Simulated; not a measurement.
Rows from a G0W0 calculation on SnS2 (layers cut from the bulk crystal) (G0W0 on PBE, plane waves, PAW; PAW set soft_1; 6×6×1 mesh, 233 empty bands, screening to 36 eV, PAW set soft_1 files), in eV. Spin-orbit coupling is left out.

```tsv
row	k	band	start	Σx	Σc at the solution	Vxc
A	(0.000, 0.167, 0.000)	c1	-3.874	-11.765	-2.971	-15.848
B	(0.000, 0.167, 0.000)	c2	-3.787	-11.781	-3.005	-15.907
C	(0.000, -0.500, 0.000)	v1	-6.953	-18.204	2.325	-15.733
D	(0.000, -0.500, 0.000)	c2	-5.055	-10.789	-2.699	-14.438
E	(0.000, 0.167, 0.000)	v1	-6.734	-18.255	2.240	-15.918
F	(0.000, -0.500, 0.000)	c1	-5.285	-10.685	-2.605	-14.203
```

**Question.** Work out each quasiparticle level and how far it moved.

The quasiparticle equation reads E = start + Σx + Σc(E) − Vxc.

```tsv
row	E (eV)	shift (eV)
A	-2.762	+1.112
B	-2.666	+1.121
C	-7.099	−0.145
D	-4.105	+0.950
E	-6.831	−0.097
F	-4.372	+0.913
```

The gap over the computed points goes from 1.45 eV to 2.46 eV.

Limits: not at the basis limit; coarse mesh for a sheet; no spin-orbit coupling.

Cost of the run (G0W0, PBE, SnS2, 6 atoms, k-mesh 6×6×1, cutoff 420 eV, 233 empty bands, screening cutoff 36 eV, contour deformation): 2 min of wall time on 4 threads of Arm Neoverse V1, shared host.

[Paths, hosts, dates, memory and timing lines, banners, echoed tables and standing remarks are left out of the program output.]

[Logs are printed without paths, hosts, clocks, repeated set-up lines and the standing remarks that a program may print on its own settings, such as how far it seeks lower states.]

[Runs of the session that timed out or met a known fault of the program may be left out.]

[Cells called generated may have been cut or substituted from an entry of the Crystallography Open Database or the Materials Project.]

[Hosts, paths, dates, database ids (printed as entryN), source tags and the programs' standing remarks are cut or masked in the printed files.]
